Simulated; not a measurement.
**ZnS (F-43m): V_Zn-H, q = 0**

Aim: the structure, spin and electronic states of V_Zn-H in ZnS (F-43m) with charge 0. The model is a cell of 54 host atoms with 1 Zn taken out and 1 H put in.

Calculated with an electronic-structure code; plane-wave PAW DFT, r2SCAN; relaxation and single points of a defect supercell.

## (1) Set-up

The cell holds 54 atoms: 26 Zn, 27 S and 1 H. Its edges and angles: a = 11.435 Å, b = 11.435 Å, c = 11.435 Å, α = 60.0°, β = 60.0°, γ = 60.0°. It derives from ZnS (space group F-43m). Nearest the centre at fractional (0.667, 0.333, 0.667): H54 at 0.83 Å, S22 at 2.33 Å, S40 at 2.33 Å, S24 at 2.33 Å, S28 at 2.33 Å, Zn43 at 3.81 Å, Zn35 at 3.81 Å, Zn11 at 3.81 Å.

Coordinates:

```xyz
54
Lattice="0.0000 8.0855 8.0855 8.0855 0.0000 8.0855 8.0855 8.0855 0.0000" Properties=species:S:1:pos:R:3 pbc="T T T"
Zn    0.0000    0.0000    0.0000
S     4.0427    4.0427    4.0427
Zn    2.6952    2.6952    0.0000
S     6.7379    6.7379    4.0427
Zn    5.3903    5.3903    0.0000
S     9.4331    9.4331    4.0427
Zn    2.6952    0.0000    2.6952
S     6.7379    4.0427    6.7379
Zn    5.3903    2.6952    2.6952
S     9.4331    6.7379    6.7379
Zn    8.0855    5.3903    2.6952
S    12.1282    9.4331    6.7379
Zn    5.3903    0.0000    5.3903
S     9.4331    4.0427    9.4331
Zn    8.0855    2.6952    5.3903
S    12.1282    6.7379    9.4331
Zn   10.7806    5.3903    5.3903
S    14.8234    9.4331    9.4331
Zn    0.0000    2.6952    2.6952
S     4.0427    6.7379    6.7379
Zn    2.6952    5.3903    2.6952
S     6.7379    9.4331    6.7379
Zn    5.3903    8.0855    2.6952
S     9.4331   12.1282    6.7379
Zn    2.6952    2.6952    5.3903
S     6.7379    6.7379    9.4331
Zn    5.3903    5.3903    5.3903
S     9.4331    9.4331    9.4331
Zn    8.0855    8.0855    5.3903
S    12.1282   12.1282    9.4331
Zn    5.3903    2.6952    8.0855
S     9.4331    6.7379   12.1282
Zn    8.0855    5.3903    8.0855
S    12.1282    9.4331   12.1282
Zn   10.7806    8.0855    8.0855
S    14.8234   12.1282   12.1282
Zn    0.0000    5.3903    5.3903
S     4.0427    9.4331    9.4331
Zn    2.6952    8.0855    5.3903
S     6.7379   12.1282    9.4331
Zn    5.3903   10.7806    5.3903
S     9.4331   14.8234    9.4331
Zn    2.6952    5.3903    8.0855
S     6.7379    9.4331   12.1282
Zn    5.3903    8.0855    8.0855
S     9.4331   12.1282   12.1282
S    12.1282   14.8234   12.1282
Zn    5.3903    5.3903   10.7806
S     9.4331    9.4331   14.8234
Zn    8.0855    8.0855   10.7806
S    12.1282   12.1282   14.8234
Zn   10.7806   10.7806   10.7806
S    14.8234   14.8234   14.8234
H     7.6044   10.2996    7.6044
```

Screening for the image-charge correction: ε∞ = 6.09, ε0 = 9.21, computed on the host (DFPT, PBEsol, on the r2SCAN cell), and a cell off the functional's own equilibrium shifts the ionic part.

The cell's shortest repeat is 11.4 Å.

The run is spin-polarised, with the moment locked to 1 μB.

## (2) Relaxation, r2SCAN

Each atom starts 0.05 Å or so off its site in a random direction: a symmetric start keeps its symmetry, and would miss off-centre moves and Jahn–Teller distortions. Forces are taken at one point at (¼, ¼, ¼). The electron count is odd, so at least one spin is unpaired; this run locks the moment at 1 μB.

Input file q0_M1.relax/input.yaml:

```yaml
crystal:
  lattice:
    - [0.0, 2.69516123, 2.69516123]
    - [2.69516123, 0.0, 2.69516123]
    - [2.69516123, 2.69516123, 0.0]
  atoms:
    - { symbol: Zn, position: [0.0, 0.0, 0.0] }
    - { symbol: S, position: [0.75, 0.75, 0.75] }
  supercell: [3, 3, 3]
  defects:
    - { vacancy: 46 }
    - { interstitial: { symbol: H, position: [0.636917, 0.303584, 0.636917] } }
basis:
  ecutwfc: 500
  xc_grid: 2
hamiltonian:
  xc: r2scan
  pseudopotentials: { kind: paw, paw: { folder: soft_1 } }
kpoints:
  mp_grid: { grid: [1, 1, 1], shift: [0.25, 0.25, 0.25] }
magnetization:
  spin_polarized: true
  initial_magnetization: 1
  spin_locking: { lock_magnetization: hard }
scf:
  occupations: { method: fixed }
  max_iter: 100
output:
  forces: true
  charged_corrections:
    epsilon: 6.09
    static_epsilon: 9.21
    defect_position: [0.666667, 0.333333, 0.666667]
relax:
  f_tol: 0.02
  max_steps: 80
  random_displacement: { amplitude: 0.05, seed: 8977 }
checkpoint:
  write: "../q0_M1.relax.run"
  compress: false
  write_wavefunctions: true
  write_every: 100000
```

The run is started by

```console
$ dft run input.yaml --threads 4 --pin off --max-ram 15073MiB --backend cpu --events-out ev --progress --plain --runs-dir out
```

Numbers of over 12 decimals in the logs are rounded to 6 here.

Log:

```text
[... repeated set-up lines and file paths are left out, and long positions are rounded to six places ...]
Warning: This run holds its total moment fixed (magnetization.spin_locking.lock_magnetization: hard) and mixes its density by anderson or broyden (scf.mixing.algorithm, typed or taken by auto). [...]
Engine: dft, aarch64-unknown-linux-gnu
Pseudopotentials: kind: paw
Pseudopotential: Zn, paw, valence charge 12, recommended cutoff 500 eV (meta_gga), soft_1/Zn.paw
Pseudopotential: S, paw, valence charge 6, recommended cutoff 500 eV (meta_gga), soft_1/S.paw
Pseudopotential: H, paw, valence charge 1, recommended cutoff 500 eV (meta_gga), soft_1/H.paw
Functional definition: r2SCAN
  parameter k0 = 0.174
  parameter k1 = 0.065
  parameter a1 = 4.9479
  exchange = r2scan_x(k0 = k0, k1 = k1, a1 = a1)
  correlation = r2scan_c
Crystal: 54 atoms, lattice volume = 1057.178 Å³
Basis set: ecut = 500 eV, 26813 PW (Γ), exchange–correlation on 180×180×180 points (8 copies of the dense FFT grid, shifted against one another)
Bands: 292, of which v1, the nominal top of the filled ones, is band 238 counted from 1 (237 counted from 0)
Symmetry: 1 space group operations
k-points: 1
Non-local potential: Zn, projectors of the file, l = 0: 2, l = 1: 2, l = 2: 3, l = 3: 1
Non-local potential: S, projectors of the file, l = 0: 2, l = 1: 2, l = 2: 1
Non-local potential: H, projectors of the file, l = 0: 2, l = 1: 1
PAW form: soft (Blöchl's): semilocal exchange-correlation on the pseudo side does not see the compensation charge
PAW frozen core: Zn, regenerated for the run's functional (the file was generated under x = pbe(κ = 0.804, μ = 0.219515), c = pbe(β = 0.066725))
PAW frozen core: S, regenerated for the run's functional (the file was generated under x = pbe(κ = 0.804, μ = 0.219515), c = pbe(β = 0.066725))
PAW one-centre angular grid: Zn, 590 points (default); XC on 160 Gauss nodes
PAW one-centre angular grid: S, 302 points (default); XC on 160 Gauss nodes
PAW one-centre angular grid: H, 302 points (default); XC on 160 Gauss nodes
Initial density: superposition of atomic densities (chi_scale 0.1, normalization cell, long waves kept (reshape's long-wave potential 0.17 eV rms))
Starting moments: Σ|m| = 1 μB on 54 of 54 sites
Initial wavefunctions: pseudopotential atomic-orbital guess
Functional: x = r2scan, c = r2scan; τ floored in thin density (d = 2e-4 eV/Å³)
SCF iter   1: F=—  HF=-110988.465524 eV  |F-HF|=—  |Δ(HF+E_count)|=         —  Δρ=2.78e-2 (↑2.61e-2 ↓2.78e-2)  dr2=1.75e1  dr2_τ=1.08e-1  dr2_m=7.45e-2  M=1.000 μB ∫|m|=1.044 μB  β_m=1.20  ethr=3.10e-3  ⟨swp⟩=5.0  Hψ=2136  notcnv=0  defer=96
preconditioner: auto → Resta (q_TF=auto, 2.388 Å⁻¹)  ε∞=5.4  [insulator: Δε(μ)=0.018 eV  Ē_g=11.898 eV  n_scr=258 (ndim 8)  ℏωp=24.9 eV  f_vac=0.001  ε∞_Penn≈5.4]
spin=Collinear: Resta preconditioning applied to the charge; magnetization (m = ρ↑ − ρ↓) channel mixes plain (no charge-response kernel on spin).
SCF iter   2: F=—  HF=-110986.945282 eV  |F-HF|=—  |Δ(HF+E_count)|=    1.52e0  Δρ=1.57e-2 (↑1.57e-2 ↓1.54e-2)  dr2=6.98e0  dr2_τ=1.25e-2  dr2_m=2.06e-3  M=1.000 μB ∫|m|=1.184 μB  β_m=1.20  ethr=3.10e-3  ⟨swp⟩=3.0  Hψ=1072  notcnv=0  defer=101  κ⁻¹=1.0e0(r=1)
SCF iter   3: F=—  HF=-110986.695000 eV  |F-HF|=—  |Δ(HF+E_count)|=   2.50e-1  Δρ=5.80e-3 (↑5.75e-3 ↓5.80e-3)  dr2=1.27e0  dr2_τ=3.98e-3  dr2_m=5.86e-3  M=1.000 μB ∫|m|=1.223 μB  β_m=1.20  ethr=1.47e-3  ⟨swp⟩=3.0  Hψ=1022  notcnv=0  defer=104  κ⁻¹=4.6e-2(r=2)
SCF iter   4: F=—  HF=-110986.792939 eV  |F-HF|=—  |Δ(HF+E_count)|=   9.79e-2  Δρ=6.67e-3 (↑2.27e-3 ↓6.67e-3)  dr2=1.33e0  dr2_τ=5.87e-3  dr2_m=8.71e-2  M=1.000 μB ∫|m|=1.187 μB  β_m=1.20  ethr=2.67e-4  ⟨swp⟩=3.0  Hψ=996  notcnv=0  defer=105  κ⁻¹=2.4e-2(r=3)
SCF iter   5: F=—  HF=-110986.804624 eV  |F-HF|=—  |Δ(HF+E_count)|=   1.17e-2  Δρ=6.44e-3 (↑2.29e-3 ↓6.44e-3)  dr2=1.30e0  dr2_τ=5.28e-3  dr2_m=7.68e-2  M=1.000 μB ∫|m|=1.185 μB  β_m=1.20  ethr=2.67e-4  ⟨swp⟩=1.0  Hψ=484  notcnv=0  defer=104  κ⁻¹=6.8e-5(r=4)
SCF iter   6: F=—  HF=-110986.750707 eV  |F-HF|=—  |Δ(HF+E_count)|=   5.39e-2  Δρ=3.87e-3 (↑1.87e-3 ↓3.87e-3)  dr2=4.89e-1  dr2_τ=1.23e-3  dr2_m=2.31e-2  M=1.000 μB ∫|m|=1.159 μB  β_m=1.20  ethr=2.67e-4  ⟨swp⟩=2.0  Hψ=914  notcnv=0  defer=105  κ⁻¹=4.1e-5(r=5)
SCF iter   7: F=—  HF=-110986.762989 eV  |F-HF|=—  |Δ(HF+E_count)|=   1.23e-2  Δρ=2.19e-3 (↑1.52e-3 ↓2.19e-3)  dr2=2.08e-1  dr2_τ=4.44e-4  dr2_m=3.28e-3  M=1.000 μB ∫|m|=1.171 μB  β_m=1.20  ethr=1.03e-4  ⟨swp⟩=2.0  Hψ=991  notcnv=0  defer=105  κ⁻¹=4.0e-5(r=6)
SCF iter   8: F=—  HF=-110986.769025 eV  |F-HF|=—  |Δ(HF+E_count)|=   6.04e-3  Δρ=4.33e-3 (↑1.13e-3 ↓4.33e-3)  dr2=4.81e-1  dr2_τ=3.41e-3  dr2_m=4.60e-2  M=1.000 μB ∫|m|=1.199 μB  β_m=1.20  ethr=4.38e-5  ⟨swp⟩=3.0  Hψ=919  notcnv=0  defer=105  κ⁻¹=3.6e-5(r=7)
SCF iter   9: F=—  HF=-110986.813635 eV  |F-HF|=—  |Δ(HF+E_count)|=   4.46e-2  Δρ=6.80e-3 (↑4.66e-4 ↓6.80e-3)  dr2=1.19e0  dr2_τ=7.55e-3  dr2_m=1.14e-1  M=1.000 μB ∫|m|=1.203 μB  β_m=1.20  ethr=4.38e-5  ⟨swp⟩=3.0  Hψ=1207  notcnv=0  defer=105  κ⁻¹=3.3e-5(r=8)
SCF iter  10: F=—  HF=-110986.803949 eV  |F-HF|=—  |Δ(HF+E_count)|=   9.69e-3  Δρ=6.09e-3 (↑5.42e-4 ↓6.09e-3)  dr2=9.69e-1  dr2_τ=6.01e-3  dr2_m=9.07e-2  M=1.000 μB ∫|m|=1.192 μB  β_m=1.20  ethr=4.38e-5  ⟨swp⟩=2.0  Hψ=775  notcnv=0  defer=105  κ⁻¹=4.7e-5(r=8)
SCF iter  11: F=—  HF=-110986.791927 eV  |F-HF|=—  |Δ(HF+E_count)|=   1.20e-2  Δρ=5.36e-3 (↑5.34e-4 ↓5.36e-3)  dr2=7.46e-1  dr2_τ=4.58e-3  dr2_m=7.04e-2  M=1.000 μB ∫|m|=1.182 μB  β_m=1.20  ethr=4.38e-5  ⟨swp⟩=2.0  Hψ=699  notcnv=0  defer=104  κ⁻¹=6.5e-5(r=8)
SCF iter  12: F=—  HF=-110986.774143 eV  |F-HF|=—  |Δ(HF+E_count)|=   1.78e-2  Δρ=3.28e-3 (↑3.31e-4 ↓3.28e-3)  dr2=2.81e-1  dr2_τ=1.65e-3  dr2_m=2.52e-2  M=1.000 μB ∫|m|=1.167 μB  β_m=1.20  ethr=4.38e-5  ⟨swp⟩=3.0  Hψ=919  notcnv=0  defer=105  κ⁻¹=6.0e-5(r=8)
SCF iter  13: F=—  HF=-110986.768798 eV  |F-HF|=—  |Δ(HF+E_count)|=   5.34e-3  Δρ=2.57e-3 (↑2.89e-4 ↓2.57e-3)  dr2=1.73e-1  dr2_τ=9.25e-4  dr2_m=1.53e-2  M=1.000 μB ∫|m|=1.166 μB  β_m=1.20  ethr=4.38e-5  ⟨swp⟩=1.5  Hψ=561  notcnv=0  defer=105  κ⁻¹=5.8e-5(r=8)
SCF iter  14: F=—  HF=-110986.771160 eV  |F-HF|=—  |Δ(HF+E_count)|=   2.36e-3  Δρ=3.69e-3 (↑2.71e-4 ↓3.69e-3)  dr2=3.35e-1  dr2_τ=2.03e-3  dr2_m=3.34e-2  M=1.000 μB ∫|m|=1.169 μB  β_m=1.20  ethr=3.65e-5  ⟨swp⟩=2.0  Hψ=700  notcnv=0  defer=105  κ⁻¹=5.4e-5(r=8)
[...]
SCF iter  17: F=—  HF=-110987.735780 eV  |F-HF|=—  |Δ(HF+E_count)|=   2.60e-8  Δρ=6.97e-6 (↑3.06e-6 ↓6.97e-6)  dr2=1.39e-6  dr2_τ=6.98e-9  dr2_m=8.63e-8  M=1.000 μB ∫|m|=1.198 μB  β_m=1.20  ethr=2.09e-9  ⟨swp⟩=2.0  Hψ=938  notcnv=0  defer=99  κ⁻¹=1.7e-6(r=8)
SCF iter  18: F=—  HF=-110987.735780 eV  |F-HF|=—  |Δ(HF+E_count)|=   1.85e-9  Δρ=2.03e-6 (↑1.76e-6 ↓2.03e-6)  dr2=1.65e-7  dr2_τ=6.25e-10  dr2_m=2.54e-9  M=1.000 μB ∫|m|=1.198 μB  β_m=1.20  ethr=2.93e-10  ⟨swp⟩=2.0  Hψ=930  notcnv=0  defer=99  κ⁻¹=8.1e-7(r=8)
SCF iter  19: F=—  HF=-110987.735780 eV  |F-HF|=—  |Δ(HF+E_count)|=   2.55e-8  Δρ=3.97e-6 (↑9.40e-7 ↓3.97e-6)  dr2=3.79e-7  dr2_τ=2.38e-9  dr2_m=3.58e-8  M=1.000 μB ∫|m|=1.198 μB  β_m=1.20  ethr=2.11e-11  ⟨swp⟩=4.0  Hψ=2017  notcnv=0  κ⁻¹=2.7e-7(r=8)
SCF iter  20: F=—  HF=-110987.735780 eV  |F-HF|=—  |Δ(HF+E_count)|=   6.11e-9  Δρ=8.47e-7 (↑4.83e-7 ↓8.47e-7)  dr2=2.04e-8  dr2_τ=1.25e-10  dr2_m=1.24e-9  M=1.000 μB ∫|m|=1.199 μB  β_m=1.20  ethr=2.11e-11  ⟨swp⟩=2.5  Hψ=2010  notcnv=0  κ⁻¹=6.3e-6(r=8)
SCF iter  21: F=-110987.735780 eV  HF=-110987.735780 eV  |F-HF|=1.72e-9  |Δ(HF+E_count)|=  6.26e-10  Δρ=4.85e-7 (↑3.45e-7 ↓4.85e-7)  dr2=7.90e-9  dr2_τ=5.18e-11  dr2_m=2.97e-10  M=1.000 μB ∫|m|=1.199 μB  ethr=4.30e-12  ⟨swp⟩=3.0  Hψ=1494  notcnv=0
at 2 of the mixer's solves, the last at iteration 6, it left a direction of its history that read negative out of its fit and stepped the other way along it
SCF 7 converged in 21 iterations: F = -110987.735780 eV  dr2 = 7.90e-9
relax step   7: F+E_penalty+E_count = -110987.73578014 eV  Δ(F+E_penalty+E_count) = -2.396e-3 eV  max|allowed force component| = 1.412e-2 eV/Å  Δτ_max = 0.0253 Å  (21 SCF iters, accepted)
NSCF: frozen V_eff on 1 k-points
the band table was solved once a step of the walk had ended and its energy, with any forces and stress, was formed, with the checks that follow a solve (2604 applications of the Hamiltonian). They found nothing against the state; [...]
iter 1 solved again at ethr=1.67e-12 eV; its pass at ethr=3.10e-3 eV (dr2=7.95e-9 eV) is discarded
SCF iter   1: F=—  HF=-110987.735780 eV  |F-HF|=—  |Δ(HF+E_count)|=         —  Δρ=4.86e-7 (↑3.45e-7 ↓4.86e-7)  dr2=7.89e-9  dr2_τ=5.17e-11  dr2_m=3.00e-10  M=1.000 μB ∫|m|=1.199 μB  β_m=1.20  ethr=1.67e-12  ⟨swp⟩=2.0  Hψ=2097  notcnv=0
SCF iter   2: F=—  HF=-110987.735780 eV  |F-HF|=—  |Δ(HF+E_count)|=  9.17e-10  Δρ=6.77e-7 (↑2.85e-7 ↓6.77e-7)  dr2=1.68e-8  dr2_τ=4.99e-11  dr2_m=6.40e-10  M=1.000 μB ∫|m|=1.199 μB  β_m=1.20  ethr=1.66e-12  ⟨swp⟩=3.0  Hψ=1069  notcnv=0
SCF iter   3: F=—  HF=-110987.735780 eV  |F-HF|=—  |Δ(HF+E_count)|=   3.62e-9  Δρ=1.28e-6 (↑3.73e-7 ↓1.28e-6)  dr2=6.08e-8  dr2_τ=1.40e-10  dr2_m=2.70e-9  M=1.000 μB ∫|m|=1.199 μB  β_m=1.20  ethr=1.66e-12  ⟨swp⟩=3.0  Hψ=1494  notcnv=0  κ⁻¹=1.0e0(r=1)
SCF iter   4: F=—  HF=-110987.735780 eV  |F-HF|=—  |Δ(HF+E_count)|=  9.75e-10  Δρ=9.90e-7 (↑5.45e-7 ↓9.90e-7)  dr2=4.77e-8  dr2_τ=8.31e-11  dr2_m=1.38e-9  M=1.000 μB ∫|m|=1.199 μB  β_m=1.20  ethr=1.66e-12  ⟨swp⟩=3.0  Hψ=1532  notcnv=0
Mixer restart at iter 4: flushing history
SCF iter   5: F=-110987.735780 eV  HF=-110987.735780 eV  |F-HF|=2.27e-8  |Δ(HF+E_count)|=   7.65e-9  Δρ=6.31e-7 (↑5.01e-7 ↓6.31e-7)  dr2=2.99e-8  dr2_τ=2.47e-11  dr2_m=1.15e-10  M=1.000 μB ∫|m|=1.199 μB  ethr=1.66e-12  ⟨swp⟩=3.0  Hψ=1509  notcnv=0
at 2 of the mixer's solves, the last at iteration 3, it left a direction of its history that read negative out of its fit and stepped the other way along it
SCF 8 converged in 5 iterations: F = -110987.735780 eV  dr2 = 2.99e-8
NSCF: frozen V_eff on 1 k-points
the band table was solved once a step of the walk had ended and its energy, with any forces and stress, was formed, with the checks that follow a solve (1768 applications of the Hamiltonian). They found nothing against the state; [...]
SCF converged after 5 iterations
Stability not checked: this state was not tested for a lower state beside it, because the mixer in use, unlike msr1, does not test its closes by its own steps (another_mixer; see scf.mixing.algorithm and scf.lower_state_search)
Magnetization: 1.0000 μB (238.0000 up, 237.0000 down)
Absolute magnetization: 1.2032 μB (∫|ρ↑−ρ↓|, with the PAW one-centre terms)
Spin contamination: 0.0025 ħ² per cell (⟨S²⟩ above its minimum at these occupations)
Per-site moments (μB) at R_I (Å): [(0.00128725, 0.959230), (0.065204, 0.960094), (0.00059996, 0.958881), [... 51 left out ...]
Free energy (F): -110987.735780 eV
Harris-Foulkes:  -110987.735780 eV  (|F-HF|=2.27e-8)
Internal energy: -110987.735780 eV  (E = F + TS)
E sigma→0 (E₀):  -110987.735780 eV
Fermi energy:    5.518009 (↑ 5.450034, ↓ 5.518009) eV
--- Per-component energies (eV) ---
  E_band       = -136.671349
  E_kinetic    = 6670.529488
  E_local      = -60124.834984  (includes V_loc(G=0)·N_el)
  E_nonlocal   = 22414.033943
  E_hartree    = 23045.631635
  E_xc         = -4094.404759
  E_vxc        = -3752.619494  (∫ρ·V_xc dr)
  E_paw        = -66484.709771  (= ΣΔE_a)
  E_vpaw       = -11617.470232  (= ΣTr[D̂ρ^β])
  E_aug_tail   = 0.001741  (compensation charges beyond the density's cutoff)
  E_vtau       = 182.425140  (kinetic-family band-sum trace: ∫τ·v_τ [+ j·A + Jᵃ·Aᵃ] dr)
  E_ewald      = -32406.271333
  E_core_change = -7.711740  (= ΣΔE_core)
  E_smearing   = -0.000000  (= −TS)
  E_closure    = -0.000000  (closes the sum)
  Σ components = -110987.735780   (vs F -110987.735780, Δ=0.00e0)
--- Forces (eV/Å), atoms counted from 1 ---
  atom   1  Zn    -0.00070213    -0.00180022    -0.00043099
  atom   2  S      0.00164510    -0.00047445     0.00052930
  [... 8 atoms left out ...]
  atom  11  Zn     0.00601370     0.00255143     0.00172154
  [... 10 atoms left out ...]
  atom  22  S     -0.00403861     0.01325759    -0.00001284
  [... 1 atom left out ...]
  atom  24  S     -0.00053425     0.00262916    -0.00149056
  atom  25  Zn    -0.00089335     0.00326420    -0.00042780
  [... 2 atoms left out ...]
  atom  28  S      0.00598330     0.00068205     0.01393229
  [... 6 atoms left out ...]
  atom  35  Zn     0.00378519    -0.00509307     0.00038645
  [... 4 atoms left out ...]
  atom  40  S     -0.00050520    -0.00036063     0.00339830
  [... 2 atoms left out ...]
  atom  43  Zn     0.00076743    -0.00289381     0.00046680
  [... 8 atoms left out ...]
  atom  52  Zn     0.00145439    -0.00099558     0.00048150
  [... 1 atom left out ...]
  atom  54  H     -0.01085352    -0.01302986    -0.01411609
  max |Σ_I F_I| component: 1.25e-3 eV/Å
--- Band table (eV) ---
  k-point 0 ↑: bands = ["-8.6085", "-8.1822", "-7.8576", "-7.6950", [... 284 left out ...] "12.5260", "12.7244", "12.7285", "12.8189"]
  k-point 0 ↓: bands = ["-8.5947", "-8.1560", "-7.8285", "-7.6651", [... 284 left out ...] "12.5388", "12.7332", "12.7376", "12.8254"]
--- Relaxed structure (7 steps of the walk, 6 accepted, 0 SCFs on fresh bases) ---
  F+E_penalty+E_count = -110987.73578014 eV   max|allowed force component| = 1.412e-2 eV/Å
  atoms:
    - { symbol: Zn, position: [-0.000629, 0.001052, 9.177712005400843e-5] }
    - { symbol: S, position: [0.249418, 0.251846, 0.250228] }
    [... 8 atoms left out ...]
    - { symbol: Zn, position: [-0.003828, 0.332565, 0.665203] }
    [... 10 atoms left out ...]
    - { symbol: S, position: [0.577943, 0.246106, 0.578675] }
    [... 1 atom left out ...]
    - { symbol: S, position: [0.582820, 0.248914, 0.918344] }
    - { symbol: Zn, position: [0.336848, 0.335210, -0.002535] }
    [... 2 atoms left out ...]
    - { symbol: S, position: [0.585883, 0.573062, 0.587008] }
    [... 6 atoms left out ...]
    - { symbol: Zn, position: [0.342129, 0.666592, 0.663401] }
    [... 4 atoms left out ...]
    - { symbol: S, position: [0.916189, 0.249087, 0.584215] }
    [... 2 atoms left out ...]
    - { symbol: Zn, position: [0.664831, 0.332763, -0.002838] }
    [... 8 atoms left out ...]
    - { symbol: Zn, position: [0.663260, 0.662301, 0.663906] }
    [... 1 atom left out ...]
    - { symbol: H, position: [0.624292, 0.299280, 0.624221] }
```

The job ended after 19 min (4 threads of Arm Neoverse V2, shared host; peak memory 4.8 GiB).

Relaxation path:

| step | energy less that of the first step (eV) | largest force component (eV/Å) |
| --- | --- | --- |
| 1 | 0.0000 | 1.4269 |
| 2 | -0.7236 | 0.7141 |
| 3 | -0.9329 | 0.4624 |
| 4 | -0.9554 | 0.2651 |
| 5 | -0.9647 | 0.0882 |
| 6 | -0.9608 | 0.1244 |
| 7 | -0.9671 | 0.0141 |

Relaxation step 6 was tried and not accepted.

The atoms that moved most (Å, from the sites as typed, ahead of the random displacement, the mean shift of all atoms taken out):

| atom | dx | dy | dz | length |
| --- | --- | --- | --- | --- |
| H54 | -0.142 | -0.203 | -0.136 | 0.283 |
| S22 | -0.074 | -0.079 | -0.074 | 0.131 |
| Zn41 | -0.047 | 0.081 | -0.045 | 0.104 |
| Zn29 | 0.075 | -0.057 | -0.041 | 0.103 |
| Zn45 | -0.041 | -0.055 | 0.076 | 0.102 |
| Zn52 | -0.063 | -0.048 | -0.062 | 0.100 |
| S28 | -0.058 | 0.052 | -0.061 | 0.100 |
| Zn35 | -0.032 | 0.047 | 0.072 | 0.091 |

The largest force component ends at 0.0141 eV/Å, within the tolerance of 0.02 eV/Å. The energy fell by 0.97 eV, counted from the randomly displaced start.

The atoms nearest to the centre after the run:

| atom | distance (Å) |
| --- | --- |
| H54 | 1.111 |
| S28 | 2.238 |
| S40 | 2.330 |
| S24 | 2.350 |
| S22 | 2.464 |
| Zn52 | 3.727 |
| Zn50 | 3.755 |
| Zn11 | 3.755 |
| Zn35 | 3.762 |
| Zn9 | 3.763 |
| Zn43 | 3.765 |
| Zn25 | 3.777 |
| Zn5 | 3.785 |
| Zn37 | 3.790 |

Neighbours of the added atoms: H54: S22 1.36, S28 2.77, S40 2.92 Å.

(Continued in part 2 of 2.)

[Logs are printed without paths, hosts, clocks, repeated set-up lines and the standing remarks that a program may print on its own settings, such as how far it seeks lower states.]

[Hosts, paths, dates, database ids (printed as entryN), source tags and the programs' standing remarks are cut or masked in the printed files.]

[A defect's name tells the site on which it was built; relaxed atoms can leave that site.]

[For some hosts the program warned that the k-mesh of the response run may be too coarse for force constants and the static dielectric constant; such warnings are not shown here.]
